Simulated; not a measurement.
**Magnetic state of Rb2NiF4 from several starts**

A self-consistent run ends on one state, which hangs on the start. Several orders of Rb2NiF4 are therefore started and their energies compared.

Method: PBEsol with U = 3.6 eV on Ni d; plane-wave spin-polarised DFT, collinear, default PAW files, self-consistent single point.

## (1) The starting structure

Symmetry: I4/mmm, No. 139, tetragonal system. Conventional cell: a = 4.084 Å, b = 4.084 Å, c = 13.658 Å, α = 90.00°, β = 90.00°, γ = 90.00°. Nearest to Rb lie 9 F at 2.83 to 2.89 Å. Nearest to Ni lie 6 F at 2.00 to 2.04 Å. F has 2 Ni at 2.04 Å and 4 Rb at 2.86 Å nearest. Nearest to F lie 1 Ni at 2.00 Å and 5 Rb at 2.83 to 2.89 Å. Farther neighbours and most contacts between anions are not listed.

As a file:

```cif
data_structure
_symmetry_space_group_name_H-M 'P 1'
_symmetry_Int_Tables_number 1
_cell_length_a 7.4142
_cell_length_b 7.4142
_cell_length_c 7.4142
_cell_angle_alpha 148.029
_cell_angle_beta 148.029
_cell_angle_gamma 45.843
_cell_volume 113.88
loop_
_atom_site_label
_atom_site_type_symbol
_atom_site_fract_x
_atom_site_fract_y
_atom_site_fract_z
_atom_site_occupancy
Rb1 Rb 0.64648 0.64648 0.00000 1
Rb2 Rb 0.35352 0.35352 0.00000 1
Ni3 Ni 0.00000 0.00000 0.00000 1
F4 F 0.00000 0.50000 0.50000 1
F5 F 0.50000 0.00000 0.50000 1
F6 F 0.85383 0.85383 0.00000 1
F7 F 0.14617 0.14617 0.00000 1
```

## (2) Start 1: ferro +

The first start has every moment pointing the same way.

input.yaml

```yaml
crystal:
  lattice:
    - [-2.0418548, 2.0418548, 6.8287719]
    - [2.0418548, -2.0418548, 6.8287719]
    - [2.0418548, 2.0418548, -6.8287719]
  atoms:
    - { symbol: Rb, position: [0.64648318, 0.64648318, 0.0] }
    - { symbol: Rb, position: [0.35351682, 0.35351682, 0.0] }
    - { symbol: Ni, position: [0.0, 0.0, 0.0], spin: 2.0 }
    - { symbol: F, position: [0.0, 0.5, 0.5] }
    - { symbol: F, position: [0.5, 0.0, 0.5] }
    - { symbol: F, position: [0.85382885, 0.85382885, 0.0] }
    - { symbol: F, position: [0.14617115, 0.14617115, 0.0] }
magnetization:
  spin_polarized: true
kpoints:
  mp_grid: { grid: [10, 10, 10] }
hamiltonian:
  xc: pbesol
  hubbard:
    sites: [{ species: Ni, l: d, u_eff: 3.6 }]
    projectors: ortho-atomic
scf:
  occupations: { method: fermi_dirac, width: 0.1 }
checkpoint:
  write: ground.run
  compress: false
  write_wavefunctions: false
  write_every: 100000
```

On the command line:

```console
> dft run input.yaml --threads 4 --pin off --max-ram 8192MiB --backend cpu --events-out ev --progress --plain --runs-dir out
```

Numbers of over 12 decimals in the logs are rounded to 6 here.

Log:

```text
basis.fft_grid_basis auto: the FFT boxes are laid along the combinations [[1, 0, 1], [0, 1, 1], [0, 0, 1]] of the cell's own vectors, 4.084, 4.084 and 7.414 Å long. The dense box has 30×30×50 points. Along the cell's own vectors, as sized, it would have 50×50×50, 2.78 times as many. Of the 16 symmetry operations that the crystal satisfies within crystal.symmetry.tolerance (time reversal apart; of a slab, those that k [...]
Engine: dft, aarch64-unknown-linux-gnu
Pseudopotentials: kind: paw
Pseudopotential: Rb, paw, valence charge 9, recommended cutoff 420 eV (normal), Rb.paw
Pseudopotential: Ni, paw, valence charge 18, recommended cutoff 420 eV (normal), Ni.paw
Pseudopotential: F, paw, valence charge 7, recommended cutoff 420 eV (normal), F.paw
Functional definition: PBEsol
  exchange = pbesol_x
  correlation = pbesol_c
Crystal: 7 atoms, lattice volume = 113.881 Å³
Basis set: ecut = 420 eV, 2235 PW (Γ), FFT grids on a1+a3, a2+a3, a3
Bands: 40, of which v1, the nominal top of the filled ones, is band 32 counted from 1 (31 counted from 0)
Symmetry: 16 space group operations
Space group: I4/mmm (ITA 139), of the structure as read, at distance tolerance 4.8e-5 Å
Magnetic group: BNS 139.531 (UNI 1191), of the structure as read, at distance tolerance 4.8e-5 Å
k-points: 102 of 1000
Non-local potential: Rb, projectors of the file, l = 0: 3, l = 1: 2, l = 2: 2
Non-local potential: Ni, projectors of the file, l = 0: 3, l = 1: 2, l = 2: 3, l = 3: 1
Non-local potential: F, projectors of the file, l = 0: 2, l = 1: 2, l = 2: 1
PAW form: soft (Blöchl's): semilocal exchange-correlation on the pseudo side does not see the compensation charge
PAW frozen core: Rb, regenerated for the run's functional, and the local potential with it (the file was generated under x = pbe(κ = 0.804, μ = 0.219515), c = pbe(β = 0.066725))
PAW frozen core: Ni, regenerated for the run's functional, and the local potential with it (the file was generated under x = pbe(κ = 0.804, μ = 0.219515), c = pbe(β = 0.066725))
PAW frozen core: F, regenerated for the run's functional, and the local potential with it (the file was generated under x = pbe(κ = 0.804, μ = 0.219515), c = pbe(β = 0.066725))
PAW one-centre angular grid: Rb, 110 points (default); XC on 64 Gauss nodes
PAW one-centre angular grid: Ni, 590 points (default); XC on 64 Gauss nodes
PAW one-centre angular grid: F, 110 points (default); XC on 64 Gauss nodes
Initial density: superposition of atomic densities (chi_scale 0.1, normalization cell, long waves kept (reshape's long-wave potential 0.21 eV rms))
Starting moments: Σ|m| = 2 μB on 1 of 7 sites
Initial wavefunctions: pseudopotential atomic-orbital guess
Functional: x = pbesol(κ = 0.804, μ = 0.123457), c = pbesol(β = 0.046)
SCF iter   1: F=—  HF=-15466.152169 eV  |F-HF|=—  |Δ(HF+E_count)|=         —  Δρ=2.54e-1 (↑1.28e-1 ↓2.54e-1)  dr2=1.22e2  dr2_m=7.26e0  M=0.302 μB ∫|m|=0.315 μB  β_m=0.30  ethr=3.10e-3  ⟨swp⟩=8.0  Hψ=36799  notcnv=0  defer=10
preconditioner: auto → Kerker (q_TF=auto, 2.478 Å⁻¹)  [metal: Δε(μ)=0.003 eV  Ē_g=13.826 eV  σ=0.100 eV  W_gap=0.01  n_scr=32 (ndim 8)  ℏωp=25.1 eV  f_vac=0.034  D(μ)=7.23/eV (n_scr^D=62)]
spin=Collinear: Kerker preconditioning applied to the charge; magnetization (m = ρ↑ − ρ↓) channel mixes plain (no charge-response kernel on spin).
SCF iter   2: F=—  HF=-15445.356667 eV  |F-HF|=—  |Δ(HF+E_count)|=    2.08e1  Δρ=4.74e-2 (↑2.98e-2 ↓4.74e-2)  dr2=4.82e0  dr2_m=2.77e-1  M=1.668 μB ∫|m|=1.674 μB  β_m=1.00  ethr=3.10e-3  ⟨swp⟩=4.0  Hψ=22690  notcnv=0  defer=461
SCF iter   3: F=—  HF=-15444.563119 eV  |F-HF|=—  |Δ(HF+E_count)|=   7.94e-1  Δρ=2.90e-2 (↑2.23e-2 ↓2.90e-2)  dr2=2.36e0  dr2_m=1.66e-1  M=1.907 μB ∫|m|=1.938 μB  β_m=1.00  ethr=3.10e-3  ⟨swp⟩=2.9  Hψ=17825  notcnv=0  defer=462
SCF iter   4: F=—  HF=-15444.509228 eV  |F-HF|=—  |Δ(HF+E_count)|=   5.39e-2  Δρ=1.37e-2 (↑1.31e-2 ↓1.37e-2)  dr2=8.92e-1  dr2_m=5.48e-2  M=1.997 μB ∫|m|=2.038 μB  β_m=1.00  ethr=3.10e-3  ⟨swp⟩=3.0  Hψ=17007  notcnv=0  defer=466
SCF iter   5: F=—  HF=-15444.777381 eV  |F-HF|=—  |Δ(HF+E_count)|=   2.68e-1  Δρ=1.04e-2 (↑5.93e-3 ↓1.04e-2)  dr2=4.05e-1  dr2_m=1.62e-2  M=2.000 μB ∫|m|=2.046 μB  β_m=1.00  ethr=1.39e-3  ⟨swp⟩=3.1  Hψ=15911  notcnv=0  defer=470
SCF iter   6: F=—  HF=-15444.944620 eV  |F-HF|=—  |Δ(HF+E_count)|=   1.67e-1  Δρ=5.60e-3 (↑5.04e-3 ↓5.60e-3)  dr2=2.44e-1  dr2_m=4.01e-4  M=2.000 μB ∫|m|=2.043 μB  β_m=0.30  ethr=6.32e-4  ⟨swp⟩=2.2  Hψ=9877  notcnv=0  defer=466
Mixer restart at iter 6: flushing history
spin-set hold released at iteration 6 (site moments contracting): the magnetisation degrees of freedom join the quasi-Newton model from the next iteration; the mixer history was flushed
SCF iter   7: F=—  HF=-15445.070173 eV  |F-HF|=—  |Δ(HF+E_count)|=   1.26e-1  Δρ=4.14e-3 (↑3.44e-3 ↓4.14e-3)  dr2=1.77e-1  dr2_m=7.39e-4  M=2.000 μB ∫|m|=2.043 μB  β_m=0.65  ethr=3.81e-4  ⟨swp⟩=1.0  Hψ=8809  notcnv=0  defer=465
SCF iter   8: F=—  HF=-15445.176250 eV  |F-HF|=—  |Δ(HF+E_count)|=   1.06e-1  Δρ=2.13e-3 (↑1.52e-3 ↓2.13e-3)  dr2=6.88e-2  dr2_m=3.03e-4  M=2.000 μB ∫|m|=2.042 μB  β_m=0.67  ethr=2.76e-4  ⟨swp⟩=2.6  Hψ=13921  notcnv=0  defer=466
SCF iter   9: F=—  HF=-15445.164162 eV  |F-HF|=—  |Δ(HF+E_count)|=   1.21e-2  Δρ=1.88e-3 (↑1.61e-3 ↓1.88e-3)  dr2=3.81e-2  dr2_m=6.86e-5  M=2.000 μB ∫|m|=2.040 μB  β_m=0.82  ethr=1.08e-4  ⟨swp⟩=2.1  Hψ=11857  notcnv=0  defer=461
[...]
SCF iter  12: F=—  HF=-15445.151316 eV  |F-HF|=—  |Δ(HF+E_count)|=   6.58e-5  Δρ=3.20e-4 (↑2.52e-4 ↓3.20e-4)  dr2=7.64e-4  dr2_m=5.12e-6  M=2.000 μB ∫|m|=2.041 μB  β_m=0.91  ethr=4.75e-6  ⟨swp⟩=2.1  Hψ=12169  notcnv=0  defer=456
SCF iter  13: F=—  HF=-15445.151666 eV  |F-HF|=—  |Δ(HF+E_count)|=   3.51e-4  Δρ=1.89e-4 (↑1.82e-4 ↓1.89e-4)  dr2=1.30e-4  dr2_m=4.03e-7  M=2.000 μB ∫|m|=2.041 μB  β_m=0.86  ethr=1.19e-6  ⟨swp⟩=2.0  Hψ=12224  notcnv=0  defer=455
SCF iter  14: F=—  HF=-15445.151703 eV  |F-HF|=—  |Δ(HF+E_count)|=   3.69e-5  Δρ=9.13e-5 (↑9.13e-5 ↓8.79e-5)  dr2=2.92e-5  dr2_m=1.11e-7  M=2.000 μB ∫|m|=2.041 μB  β_m=0.87  ethr=2.03e-7  ⟨swp⟩=2.0  Hψ=13038  notcnv=0  defer=455
SCF iter  15: F=—  HF=-15445.151717 eV  |F-HF|=—  |Δ(HF+E_count)|=   1.38e-5  Δρ=2.89e-5 (↑2.89e-5 ↓2.74e-5)  dr2=4.06e-6  dr2_m=4.01e-9  M=2.000 μB ∫|m|=2.041 μB  β_m=0.93  ethr=4.56e-8  ⟨swp⟩=2.0  Hψ=12901  notcnv=0  defer=455
SCF iter  16: F=—  HF=-15445.151720 eV  |F-HF|=—  |Δ(HF+E_count)|=   2.57e-6  Δρ=1.03e-5 (↑5.31e-6 ↓1.03e-5)  dr2=2.43e-7  dr2_m=1.05e-8  M=2.000 μB ∫|m|=2.041 μB  β_m=0.97  ethr=6.34e-9  ⟨swp⟩=2.0  Hψ=12197  notcnv=0  defer=455
iter 17 met the thresholds in force, and the SCF goes on: an eigenvalue changes by 0.69 meV, over its tolerance of 0.50 meV (output.eigenvalues, Limitations)
SCF iter  17: F=-15445.151720 eV  HF=-15445.151720 eV  |F-HF|=1.09e-8  |Δ(HF+E_count)|=   7.50e-8  Δρ=3.17e-6 (↑2.42e-6 ↓3.17e-6)  dr2=4.11e-8  dr2_m=4.31e-10  M=2.000 μB ∫|m|=2.041 μB  β_m=0.98  ethr=1.56e-10  ⟨swp⟩=2.6  Hψ=16334  notcnv=0
SCF iter  18: F=-15445.151720 eV  HF=-15445.151720 eV  |F-HF|=1.61e-9  |Δ(HF+E_count)|=   2.71e-8  Δρ=7.19e-7 (↑3.62e-7 ↓7.19e-7)  dr2=1.10e-9  dr2_m=1.07e-10  M=2.000 μB ∫|m|=2.041 μB  ethr=6.42e-11  ⟨swp⟩=1.0  Hψ=21165  notcnv=0
SCF 1 converged in 18 iterations: F = -15445.151720 eV  dr2 = 1.10e-9
  greatest PAW one-centre occupation: 1.002 electrons in one spin orbital (limit 2), on the Ni atom at site 2 (counted from 0), in its partial waves of l = 1
Symmetry: 8 space group operations
k-points: 144 of 1000
Initial density: read from a saved state, or passed on in memory by an earlier SCF of this step, an earlier step, the calling program or the single point that the run made first
Starting moments: Σ|m| = 2 μB on 1 of 7 sites; this step starts from the density that it was given
Initial wavefunctions: those read from a saved state, or passed on in memory by an earlier step or the calling program
iter 1 solved again at ethr=1.73e-12 eV; its pass at ethr=1.56e-6 eV (dr2=1.10e-9 eV) is discarded
SCF iter   1: F=—  HF=-15445.151720 eV  |F-HF|=—  |Δ(HF+E_count)|=         —  Δρ=7.19e-7 (↑3.63e-7 ↓7.19e-7)  dr2=1.10e-9  dr2_m=1.07e-10  M=2.000 μB ∫|m|=2.041 μB  ethr=1.73e-12  ⟨swp⟩=1.0  Hψ=57690  notcnv=0
preconditioner: auto → Resta (q_TF=auto, 2.478 Å⁻¹)  ε∞=3.7  [insulator: Δε(μ)=2.767 eV  Ē_g=15.924 eV  σ=0.100 eV  W_gap=1.00  n_scr=32 (ndim 8)  ℏωp=26.0 eV  f_vac=0.111  D(μ)=0.00/eV (n_scr^D=0)  ε∞_Penn≈3.7]
spin=Collinear: Resta preconditioning applied to the charge; magnetization (m = ρ↑ − ρ↓) channel mixes plain (no charge-response kernel on spin).
an SCF along what the orbitals of the run's state read of its open shells (or to have them read: on a GPU, or by another smearing), with 8 of the crystal's symmetry operations given up (144 k-points in place of 102), reached no lower state that the run goes on to. This is no proof of a minimum
SCF converged after 18 iterations
an eigenvalue changed by more than its tolerance at an iteration that met the thresholds in force, so the SCF went on 1 time: the last check found none over its tolerance
Magnetization: 2.0000 μB (33.0000 up, 31.0000 down)
Absolute magnetization: 2.0395 μB (∫|ρ↑−ρ↓|, with the PAW one-centre terms)
Spin contamination: 0.0016 ħ² per cell (⟨S²⟩ above its minimum at these occupations)
Per-site moments (μB) at R_I (Å): [(0.000436886, 1.168131), (0.000436886, 1.168131), (1.711440, 0.823490), (0.061793, 0.842265), (0.061793, 0.842265), (0.040628, 0.823490), (0.040628, 0.823490)]
Free energy (F): -15445.151720 eV
Harris-Foulkes:  -15445.151720 eV  (|F-HF|=1.61e-9)
Internal energy: -15445.151719 eV  (E = F + TS)
E sigma→0 (E₀):  -15445.151720 eV
Entropy (-TS):   -0.000000 eV (-0.000 meV/atom)
Fermi energy:    5.985368 eV
--- Per-component energies (eV) ---
  E_band       = -727.494072
  E_kinetic    = 1485.696822
  E_local      = -9832.765654  (includes V_loc(G=0)·N_el)
  E_nonlocal   = 1288.987888
  E_hartree    = 3997.488716
  E_xc         = -656.175580
  E_vxc        = -785.759883  (∫ρ·V_xc dr)
  E_hubbard    = 0.439299  (on-site DFT+U / exact-exchange correction)
  E_vhub       = -13.978394  (the Hubbard potential's part of the band-sum identity)
  E_paw        = -7509.892339  (= ΣΔE_a)
  E_vpaw       = -864.660115  (= ΣTr[D̂ρ^β])
  E_aug_tail   = 0.009131  (compensation charges beyond the density's cutoff)
  E_ewald      = -4219.554403
  E_core_change = 0.614401  (= ΣΔE_core)
  E_smearing   = -0.000000  (= −TS)
  E_closure    = -0.000000  (closes the sum)
  Σ components = -15445.151720   (vs F -15445.151720, Δ=0.00e0)
Occupation matrices written to <dir>
```

Elapsed: 44 s, on 4 threads of Arm Neoverse V1, shared host; peak memory 2.2 GiB.

In the SCF lines HF is the Harris–Foulkes energy and dr2 the Hartree energy of the density residual, in eV; the loop may stop once dr2 is under the threshold and the program's other checks hold. Hψ counts applications of the Hamiltonian.

Site moment by atom:

```csv
atom,site moment (μB)
Rb1,0.00
Rb2,0.00
Ni3,1.71
F4,0.06
F5,0.06
F6,0.04
F7,0.04
```

The run ends ferromagnetic, with moments up to 1.71 μB.

## (3) Order 2, typed as antiferro q=(0,0,1/2) +−

Wavevectors q are in fractions of the reciprocal vectors of the first cell as typed.

Opposed moments come next; the k mesh has the same density, so that energies compare.

The shells start from the occupation matrices of the lowest run so far, in the hope that the orders share one orbital state.

The cell is doubled to 14 atoms to hold this order.

input.yaml

```yaml
crystal:
  lattice:
    - [-2.0418548, 2.0418548, 6.8287719]
    - [2.0418548, -2.0418548, 6.8287719]
    - [4.0837096, 4.0837096, -13.6575438]
  atoms:
    - { symbol: Rb, position: [0.64648318, 0.64648318, 0.0] }
    - { symbol: Rb, position: [0.64648318, 0.64648318, 0.5] }
    - { symbol: Rb, position: [0.35351682, 0.35351682, 0.0] }
    - { symbol: Rb, position: [0.35351682, 0.35351682, 0.5] }
    - { symbol: Ni, position: [0.0, 0.0, 0.0], spin: 2.0 }
    - { symbol: Ni, position: [0.0, 0.0, 0.5], spin: -2.0 }
    - { symbol: F, position: [0.0, 0.5, 0.25] }
    - { symbol: F, position: [0.0, 0.5, 0.75] }
    - { symbol: F, position: [0.5, 0.0, 0.25] }
    - { symbol: F, position: [0.5, 0.0, 0.75] }
    - { symbol: F, position: [0.85382885, 0.85382885, 0.0] }
    - { symbol: F, position: [0.85382885, 0.85382885, 0.5] }
    - { symbol: F, position: [0.14617115, 0.14617115, 0.0] }
    - { symbol: F, position: [0.14617115, 0.14617115, 0.5] }
magnetization:
  spin_polarized: true
kpoints:
  mp_grid: { grid: [10, 10, 5] }
hamiltonian:
  xc: pbesol
  hubbard:
    occupation_matrices:
      a2_more:
        matrix:
          - [0.9976, 0.0, 0.0, 0.0, 0.0]
          - [0.0, 0.998, 0.0, 0.0, 0.0]
          - [0.0, 0.0, 0.998, 0.0, 0.0]
          - [0.0, 0.0, 0.0, 0.9977, 0.0]
          - [0.0, 0.0, 0.0, 0.0, 0.998]
      a2_less:
        matrix:
          - [0.1529, 0.0, 0.0, 0.0, 0.0]
          - [0.0, 0.998, 0.0, 0.0, 0.0]
          - [0.0, 0.0, 0.998, 0.0, 0.0]
          - [0.0, 0.0, 0.0, 0.1143, 0.0]
          - [0.0, 0.0, 0.0, 0.0, 0.998]
    sites:
      - { site: 4, l: d, u_eff: 3.6, starting_ns: [{ spin: up, occupation_matrix: a2_more }, { spin: down, occupation_matrix: a2_less }] }
      - { site: 5, l: d, u_eff: 3.6, starting_ns: [{ spin: up, occupation_matrix: a2_less }, { spin: down, occupation_matrix: a2_more }] }
    projectors: ortho-atomic
scf:
  occupations: { method: fermi_dirac, width: 0.1 }
  lower_state_search: "off"
checkpoint:
  write: ground.run
  compress: false
  write_wavefunctions: false
  write_every: 100000
```

Log:

```text
[...]
Crystal: 14 atoms, lattice volume = 227.763 Å³
Basis set: ecut = 420 eV, 4465 PW (Γ), FFT grids on a1+a2+a3, a2, −a1+a2
Bands: 80, of which v1, the nominal top of the filled ones, is band 64 counted from 1 (63 counted from 0)
Symmetry: 8 space group operations
[...]
k-points: 93 of 500
[...]
Starting moments: Σ|m| = 4 μB on 2 of 14 sites
Starting magnetic order: antiferromagnet; a translation exchanges its spin sublattices: spin-degenerate at every k-point
[...]
SCF iter   1: F=—  HF=-30929.872970 eV  |F-HF|=—  |Δ(HF+E_count)|=         —  Δρ=2.00e-1 (↑2.00e-1 ↓2.00e-1)  dr2=2.41e2  dr2_m=1.42e1  M=0.000 μB ∫|m|=0.309 μB  β_m=0.30  ethr=3.10e-3  ⟨swp⟩=6.0  Hψ=29437  notcnv=0  defer=546
[...]
SCF iter  15: F=-30890.441555 eV  HF=-30890.441555 eV  |F-HF|=4.53e-9  |Δ(HF+E_count)|=   4.18e-9  Δρ=1.07e-6 (↑1.07e-6 ↓1.07e-6)  dr2=6.03e-9  dr2_m=8.45e-11  M=0.000 μB ∫|m|=3.857 μB  ethr=2.83e-11  ⟨swp⟩=1.0  Hψ=20293  notcnv=0
SCF 1 converged in 15 iterations: F = -30890.441555 eV  dr2 = 6.03e-9
[...]
SCF converged after 15 iterations
[...]
Magnetization: 0.0000 μB (64.0000 up, 64.0000 down)
Absolute magnetization: 3.8552 μB (∫|ρ↑−ρ↓|, with the PAW one-centre terms)
[...]
Per-site moments (μB) at R_I (Å): [(0.000670156, 1.168131), (-0.000670156, 1.168131), (0.000670156, 1.168131), (-0.000670156, 1.168131), (1.674771, 0.823490), (-1.674771, 0.823490), (1.1750220433799239e-17, 0.842265), (7.718619569548543e-18, 0.842265), (-1.4163055668260023e-17, 0.842265), (2.2737346468810664e-17, 0.842265), (0.036631, 0.823490), (-0.036631, 0.823490), (0.036631, 0.823490), (-0.036631, 0.823490)]
Free energy (F): -30890.441555 eV
[...]
Internal energy: -30890.441555 eV  (E = F + TS)
E sigma→0 (E₀):  -30890.441555 eV
Entropy (-TS):   -0.000000 eV (-0.000 meV/atom)
Fermi energy:    6.049343 eV
[...]
--- Specified on-site occupations, and those of the state reported ---
  electrons in the specified blocks: 16.5010 specified, 16.5510 found
  site 4 (l=d) ↓: largest change of an orbital's occupation 0.0219; electrons 3.2612 specified, 3.2890 found; spectral distance 0.0227
  site 5 (l=d) ↑: largest change of an orbital's occupation 0.0219; electrons 3.2612 specified, 3.2890 found; spectral distance 0.0227
[...]
Occupation matrices written to <dir>
```

Wall time 59 s (4 threads); peak memory 2.5 GiB; 3.9 min of CPU time.

Site moment by atom:

```csv
atom,site moment (μB)
Rb1,0.00
Rb2,0.00
Rb3,0.00
Rb4,0.00
Ni5,1.67
Ni6,-1.67
F7,0.00
F8,0.00
F9,0.00
F10,0.00
F11,0.04
F12,-0.04
F13,0.04
F14,-0.04
```

The run ends antiferromagnetic, with moments up to 1.67 μB, 9.87 meV an atom below the first run in free energy.

(Continued in part 2 of 2.)

[Logs and program files are shortened in this print: banners, set-up blocks, solver, clock and traceback lines can be left out without a mark of their own.]

[Logs are printed without paths, hosts, clocks, repeated set-up lines and the standing remarks that a program may print on its own settings, such as how far it seeks lower states.]

[Hosts, paths, dates, database ids (printed as entryN), source tags and the programs' standing remarks are cut or masked in the printed files.]

[Where a cell is said to come from a database of computed structures, the database is the Materials Project.]
